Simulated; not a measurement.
**The energy per atom of Mg (hcp)**

A reference phase for chemical potentials: Mg (hcp).

Program: an electronic-structure code. Level of theory: plane-wave PAW DFT, PBE; relaxation of a reference phase for chemical potentials; PAW set soft_1. Results are calculated unless marked as measured.

### Step 1. Starting point

Symmetry: P6_3/mmc, No. 194, hexagonal system. Conventional cell: a = 3.209 Å, b = 3.209 Å, c = 5.210 Å, α = 90.00°, β = 90.00°, γ = 120.00°. Nearest to Mg lie 12 Mg at 3.20 to 3.21 Å.

### Step 2. Reference phase

Lattice and positions are set free, within the symmetry that the program keeps.

File pbe/input.yaml:

```yaml
crystal:
  lattice:
    - [3.20927, 0.0, 0.0]
    - [-1.604635, 2.7793093476, 0.0]
    - [0.0, 0.0, 5.21033]
  atoms:
    - { symbol: Mg, position: [0.3333333333, 0.6666666667, 0.25] }
    - { symbol: Mg, position: [0.6666666667, 0.3333333333, 0.75] }
basis:
  ecutwfc: 420
  xc_grid: 2
hamiltonian:
  xc: pbe
  pseudopotentials: { kind: paw, paw: { folder: soft_1 } }
kpoints:
  mp_grid: { grid: [14, 14, 8] }
scf:
  occupations: { method: fermi_dirac, width: 0.05 }
  max_iter: 150
output:
  forces: true
  stress: true
relax:
  f_tol: 0.01
  max_steps: 60
  cell: {}
checkpoint:
  write: "../pbe.run"
  compress: false
  write_wavefunctions: false
  write_every: 100000
```

Launch:

```console
> dft run input.yaml --threads 2 --pin off --max-ram 7536MiB --backend cpu --events-out ev --progress --plain --runs-dir out
```

Numbers of over 12 decimals in the logs are rounded to 6 here.

What it wrote:

```text
[... repeated set-up lines and file paths are left out, and long positions are rounded to six places ...]
Engine: dft, aarch64-unknown-linux-gnu
Pseudopotentials: kind: paw
Pseudopotential: Mg, paw, valence charge 10, recommended cutoff 420 eV (normal), soft_1/Mg.paw
Functional definition: PBE
  parameter kappa = 0.804
  parameter beta = 0.066725
  exchange = pbe_x(kappa = kappa, mu = beta*pi^2/3)
  correlation = pbe_c(beta = beta)
Crystal: 2 atoms, lattice volume = 46.474 Å³
Basis set: ecut = 420 eV, 941 PW (Γ), exchange–correlation on 48×48×72 points (8 copies of the dense FFT grid, shifted against one another)
Bands: 14, of which v1, the nominal top of the filled ones, is band 10 counted from 1 (9 counted from 0)
Symmetry: 24 space group operations
Space group: P63/mmc (ITA 194), of the structure as read, at distance tolerance 3.6e-5 Å
k-points: 120 of 1568
Non-local potential: Mg, projectors of the file, l = 0: 3, l = 1: 2, l = 2: 1
PAW form: soft (Blöchl's): semilocal exchange-correlation on the pseudo side does not see the compensation charge
PAW one-centre angular grid: Mg, 110 points (default); XC on 64 Gauss nodes
Initial density: superposition of atomic densities (chi_scale 0.1, normalization cell)
Initial wavefunctions: pseudopotential atomic-orbital guess
Functional: x = pbe(κ = 0.804, μ = 0.219515), c = pbe(β = 0.066725)
SCF iter   1: F=—  HF=-3847.622302 eV  |F-HF|=—  |Δ(HF+E_count)|=         —  Δρ=1.32e-2  dr2=1.09e-1  ethr=3.10e-3  ⟨swp⟩=5.9  Hψ=8976  notcnv=0
preconditioner: auto → none  [metal: Δε(μ)=0.017 eV  Ē_g=6.871 eV  σ=0.050 eV  W_gap=0.08  n_scr=8 (ndim 8)  ℏωp=10.9 eV  f_vac=0.000  D(μ)=0.75/eV (n_scr^D=2)  sad-step TF]
SCF iter   2: F=—  HF=-3847.622169 eV  |F-HF|=—  |Δ(HF+E_count)|=   1.33e-4  Δρ=9.51e-3  dr2=5.78e-2  ethr=5.46e-4  ⟨swp⟩=2.0  Hψ=3074  notcnv=0
SCF iter   3: F=—  HF=-3847.611591 eV  |F-HF|=—  |Δ(HF+E_count)|=   1.06e-2  Δρ=1.74e-3  dr2=1.41e-3  ethr=2.89e-4  ⟨swp⟩=2.0  Hψ=2128  notcnv=0
SCF iter   4: F=—  HF=-3847.611526 eV  |F-HF|=—  |Δ(HF+E_count)|=   6.55e-5  Δρ=1.28e-4  dr2=5.66e-6  ethr=7.06e-6  ⟨swp⟩=2.0  Hψ=2873  notcnv=0
SCF iter   5: F=—  HF=-3847.611558 eV  |F-HF|=—  |Δ(HF+E_count)|=   3.24e-5  Δρ=1.54e-5  dr2=2.69e-8  ethr=5.00e-10  ⟨swp⟩=3.1  Hψ=6689  notcnv=0
SCF iter   6: F=-3847.611558 eV  HF=-3847.611558 eV  |F-HF|=2.00e-9  |Δ(HF+E_count)|=   1.23e-8  Δρ=2.30e-6  dr2=8.13e-10  ethr=1.35e-10  ⟨swp⟩=3.2  Hψ=4618  notcnv=0
SCF 1 converged in 6 iterations: F = -3847.611558 eV  dr2 = 8.13e-10
  greatest PAW one-centre occupation: 1.000 electrons in one spin orbital (limit 2), on the Mg atom at site 1 (counted from 0), in its partial waves of l = 0
relax step   1: F+E_penalty+E_count = -3847.61155811 eV  Δ(F+E_penalty+E_count) = +0.000e0 eV  max|allowed force component| = 0.000e0 eV/Å  Δτ_max = 0.0000 Å  P = -0.452 GPa  Ω = 46.474 Å³  (6 SCF iters, dr2 threshold 1.00e-7 eV, accepted)
[... the SCF cycles and remarks between the steps are left out from here to the last step ...]
relax step   2: F+E_penalty+E_count = -3847.61244640 eV  Δ(F+E_penalty+E_count) = -8.883e-4 eV  max|allowed force component| = 3.932e-17 eV/Å  Δτ_max = 0.0000 Å  P = -0.091 GPa  Ω = 45.999 Å³  energy of the carried Pulay correction = +2.060e-5 eV  (3 SCF iters, dr2 threshold 2.00e-7 eV, accepted)
relax step   3: F+E_penalty+E_count = -3847.61251110 eV  Δ(F+E_penalty+E_count) = -6.470e-5 eV  max|allowed force component| = 3.932e-17 eV/Å  Δτ_max = 0.0000 Å  P = +0.009 GPa  Ω = 45.873 Å³  energy of the carried Pulay correction = +2.604e-5 eV  (3 SCF iters, dr2 threshold 4.10e-8 eV, accepted)
Initial wavefunctions: pseudopotential atomic-orbital guess (no wavefunctions were taken with the density)
iter 1 solved again at ethr=3.47e-8 eV; its pass at ethr=3.10e-3 eV (dr2=6.94e-6 eV) is discarded
SCF iter   1: F=—  HF=-3847.612450 eV  |F-HF|=—  |Δ(HF+E_count)|=         —  Δρ=5.58e-6  dr2=2.46e-9  ethr=3.47e-8  ⟨swp⟩=4.0  Hψ=14337  notcnv=0
SCF iter   2: F=—  HF=-3847.612483 eV  |F-HF|=—  |Δ(HF+E_count)|=   3.25e-5  Δρ=2.46e-6  dr2=4.63e-10  ethr=1.23e-11  ⟨swp⟩=2.4  Hψ=3067  notcnv=0
SCF iter   3: F=-3847.612483 eV  HF=-3847.612483 eV  |F-HF|=7.41e-11  |Δ(HF+E_count)|=   1.24e-9  Δρ=4.36e-7  dr2=1.68e-11  ethr=1.00e-12  ⟨swp⟩=4.0  Hψ=7738  notcnv=0
SCF 4 converged in 3 iterations: F = -3847.612483 eV  dr2 = 1.68e-11
relax step   4: F+E_penalty+E_count = -3847.61248251 eV  Δ(F+E_penalty+E_count) = +2.859e-5 eV  max|allowed force component| = 4.163e-17 eV/Å  Δτ_max = 0.0000 Å  P = +0.010 GPa  Ω = 45.873 Å³  stress off target by 4.17e-2 GPa  SCF on the basis re-selected at this cell (its energy is not comparable with the rows above)  (3 SCF iters)
basis re-selected at this cell: Δ(F+E_penalty+E_count) = +2.859e-5 eV, ΔP = +0.001 GPa vs the last step (what re-selecting the basis moved, of the pressure what is left beyond the Pulay correction that the steps carried, after the strain that the cell walked [...]
SCF converged after 3 iterations
Free energy (F): -3847.612483 eV
Harris-Foulkes:  -3847.612483 eV  (|F-HF|=7.41e-11)
Internal energy: -3847.606749 eV  (E = F + TS)
E sigma→0 (E₀):  -3847.609616 eV
Entropy (-TS):   -0.005734 eV (-2.867 meV/atom)
Fermi energy:    5.638621 eV
--- Per-component energies (eV) ---
  E_band       = -715.568243
  E_kinetic    = 138.273210
  E_local      = -3427.475474  (includes V_loc(G=0)·N_el)
  E_nonlocal   = 390.946961
  E_hartree    = 1168.916466
  E_xc         = -51.851262
  E_vxc        = -66.880178  (∫ρ·V_xc dr)
  E_paw        = -602.669795  (= ΣΔE_a)
  E_vpaw       = -88.265558  (= ΣTr[D̂ρ^β])
  E_aug_tail   = -0.000288  (compensation charges beyond the density's cutoff)
  E_ewald      = -1463.746566
  E_smearing   = -0.005734  (= −TS)
  E_closure    = 0.000000  (closes the sum)
  Σ components = -3847.612483   (vs F -3847.612483, Δ=0.00e0)
--- Forces (eV/Å), atoms counted from 1 ---
  atom   1  Mg     0.00000000    -0.00000000     0.00000000
  atom   2  Mg     0.00000000     0.00000000    -0.00000000
  max |Σ_I F_I| component: 9.25e-18 eV/Å
--- Stress (GPa, compression-positive) ---
       -0.006029      -0.000000       0.000000
       -0.000000      -0.006029       0.000000
        0.000000       0.000000       0.041744
  P = ⅓ Tr σ = 0.0099 GPa (0.099 kbar)
--- Relaxed structure (3 steps of the walk, 3 accepted, 1 SCFs on fresh bases) ---
  F+E_penalty+E_count = -3847.61248251 eV   max|allowed force component| = 4.163e-17 eV/Å   (the final SCF, on the basis selected at the relaxed cell)
  cell:  # Å, volume = 45.8726 Å³
    - [3.191318, 0.0, 0.0]
    - [-1.595659, 2.763762, 0.0]
    - [0.0, 0.0, 5.200945]
  atoms:
    - { symbol: Mg, position: [0.333333, 0.666667, 0.25] }
    - { symbol: Mg, position: [0.666667, 0.333333, 0.750000] }
```

It took 6.4 s on 2 threads of Arm Neoverse V2, shared host; peak memory 0.34 GiB.

Step by step:

```
step  energy less that of the first step (eV)  largest force component (eV/Å)  pressure (GPa)  volume (Å³)
   1                                   0.0000                          0.0000           -0.45        46.47
   2                                  -0.0009                          0.0000           -0.09        46.00
   3                                  -0.0010                          0.0000            0.01        45.87
  4*                                  -0.0009                          0.0000            0.01        45.87
```

Relaxation steps marked * repeat the geometry before them on a plane-wave basis chosen anew for their cell, so energy and pressure can jump there.

The run keeps the 24 symmetry operations that it works with, so distortions that break them were not tested.

```
conventional cell, symmetrised  before  after  change
                         a (Å)   3.209  3.191  -0.6 %
                         b (Å)   3.209  3.191  -0.6 %
                         c (Å)   5.210  5.201  -0.2 %
              volume (Å³/atom)   23.24  22.94  -1.3 %
```

The relaxed structure:

```cif
data_structure
_symmetry_space_group_name_H-M 'P 1'
_symmetry_Int_Tables_number 1
_cell_length_a 3.1913
_cell_length_b 3.1913
_cell_length_c 5.2009
_cell_angle_alpha 90.000
_cell_angle_beta 90.000
_cell_angle_gamma 120.000
_cell_volume 45.87
loop_
_atom_site_label
_atom_site_type_symbol
_atom_site_fract_x
_atom_site_fract_y
_atom_site_fract_z
_atom_site_occupancy
Mg1 Mg 0.33333 0.66667 0.25000 1
Mg2 Mg 0.66667 0.33333 0.75000 1
```

Numbers from this step:

```
energy per atom on the program's zero : -1923.8048 eV
```

The relaxation ends with a pressure of 0.01 GPa.

### Step 3. Summary of results

```yaml
volume_per_atom_start_and_end: 23.24 and 22.94 Å³
cell_vectors_at_the_end_lengths: 3.191, 3.191, 5.201 Å
```

The cell shrank by 1.3 % in volume. The energy per atom is on the program's own zero and has a meaning only in differences between runs alike.

[Logs are printed without paths, hosts, clocks, repeated set-up lines and the standing remarks that a program may print on its own settings, such as how far it seeks lower states.]

[Elemental Th, Pa, Ac and Ra were run at their measured lattice, without relaxation.]

[Hosts, paths, dates, database ids (printed as entryN), source tags and the programs' standing remarks are cut or masked in the printed files.]
